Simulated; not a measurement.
Computed results, one entry a study.

### A ladder of settings on liquid ethylene carbonate at 313 K (180 atoms)

The cell holds 180 atoms: 54 O, 54 C and 72 H. Cell: a = 12.584 Å, b = 12.584 Å, c = 12.584 Å, α = 90.0°, β = 90.0°, γ = 90.0°. 18 ethylene carbonate placed at random, at 1.32 g/cm^3; overlaps pushed apart, then 10 ps at 413 K with MMFF94 bonds, angles, torsions, charges and radii (Halgren, J. Comput. Chem. 17, 490 (1996)) in harmonic and 12-6 forms. Snapshot after 20 ps at 313 K and fixed volume. The density is a measured one.

```yaml
method: Kohn-Sham DFT, PBE+D4, PAW (set soft_2), plane waves (and 3 further levels or steps)
program: unnamed code
settings_of_one_run: cutoff 420 eV, 1×1×1 k-mesh, fixed occupations, threads 8, repeats 1×1×1
cost: 6 runs, 93 s in all on 8 threads of AMD EPYC 9R45, shared host (the runs of this entry)
notes: One k-point samples the zone, so gaps and level spacings can miss the band edges. The program’s warnings: xc potential rough in thin density. At 180 atoms the run with support functions medium takes roughly 4.4 times the time of plane waves (whose run also made extra analyses, so the like-for-like ratio is larger), in 14 SCF cycles against 11. Between filled and empty levels lie 5.10 eV (at Γ alone); a semilocal functional tends to put such gaps too low. In a disordered cell it changes from sample to sample and from frame to frame. The pressure of 2.8 GPa is that of one thermal frame, in which the classical model’s bond lengths enter as well as the volume, without the kinetic term and with the strain of bonds inside molecules.
free_energy_per_atom: -251.7196 eV/atom
pressure: 2.786 GPa
r_m_s_force_component: 1.128 eV/Å
spacing_of_highest_filled_and_lowest_empty_level: 5.101 eV
wall_time_of_the_5_dft_runs: 93 s
```

Tightening the reference moves its forces by 4.0e-4 % with the preset high at the same cutoff, within the tolerance. No finished run tests a higher cutoff or a denser k-mesh on its own, so convergence there is open. Of the other numerical variants, support functions medium (0.55 %) stays within 1 % of the reference. Among the changes of functional, dispersion, potentials or spin set against this reference, own harder PAW set (930 eV) moves the forces most, by 15 meV/Å r.m.s. (1.4 %).

[Logs are printed without paths, hosts, clocks, repeated set-up lines and the standing remarks that a program may print on its own settings, such as how far it seeks lower states.]

[Hosts, paths, dates, database ids (printed as entryN), source tags and the programs' standing remarks are cut or masked in the printed files.]

[The MMFF94 radii named for the starting cell were scaled by 0.96; in molecules described by MMFF94, hydrogen bound to N, O or S took a small fixed 12-6 site in their place.]
